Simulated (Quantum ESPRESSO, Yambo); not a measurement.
TiO2 (Anatase), treated twice.

The structure is tetragonal, space group I4_1/amd (No. 141). The conventional cell has a = 3.784 Å, b = 3.784 Å, c = 9.515 Å, α = 90.00°, β = 90.00°, γ = 90.00°. Nearest to Ti lie 6 O at 1.93 to 1.98 Å. Nearest to O lie 3 Ti at 1.93 to 1.98 Å. Farther neighbours and most contacts between anions are not listed.

```xyz
6
Lattice="-1.8921 1.8921 4.7573 1.8921 -1.8921 4.7573 1.8921 1.8921 -4.7573" Properties=species:S:1:pos:R:3 pbc="T T T"
Ti    0.0000    0.0000    0.0000
Ti    0.0000    1.8921    2.3786
O     0.0000    0.0000    1.9800
O     0.0000    1.8921    4.3586
O     0.0000    1.8921    0.3987
O     0.0000    0.0000    7.5346
```

The cell and positions come from the Crystallography Open Database and are kept as given unless a step says otherwise.

The first (Yambo, G0W0 on PBE, norm-conserving files, 4×4×4 mesh, 202 bands, screening to 176.9 eV, Godby-Needs plasmon pole) moved the gap on the mesh from 2.19 eV to 3.66 eV.

Q: What gap does the second give (Yambo, one-shot COHSEX on PBE, norm-conserving files, 4×4×4 mesh, 202 bands, screening to 176.9 eV, static)?

4.19 eV, that is +0.52 eV from the first. The static limit lacks the factor Z and usually overshoots.

In the one-shot COHSEX run levels were corrected at 3 k points alone, so a gap called «on the mesh» is the least over those, and an edge elsewhere would be missed.

Wall times in the study that this comes from, which may hold more runs than are used here (PBE, TiO2, 6 atoms, cutoff 76 Ry), all on 8 MPI ranks of Arm Neoverse V2, shared host:

| program | run | k-mesh | bands | wall time |
| --- | --- | --- | --- | --- |
| Quantum ESPRESSO's pw.x | SCF | 8×8×8 | – | 47 s |
| Quantum ESPRESSO's pw.x | states at fixed density | 4×4×4 | 461 | 97 s |

Each time is that of one step. Some steps read the files of earlier runs, which need not all be listed here.

[Paths, hosts, dates, memory and timing lines, banners, echoed tables and standing remarks are left out of the program output.]

[Logs are printed without paths, hosts, clocks, repeated set-up lines and the standing remarks that a program may print on its own settings, such as how far it seeks lower states.]

[Runs of the session that timed out or met a known fault of the program may be left out.]

[Hosts, paths, dates, database ids (printed as entryN), source tags and the programs' standing remarks are cut or masked in the printed files.]

[This study's Quantum ESPRESSO runs used version 7.5.]
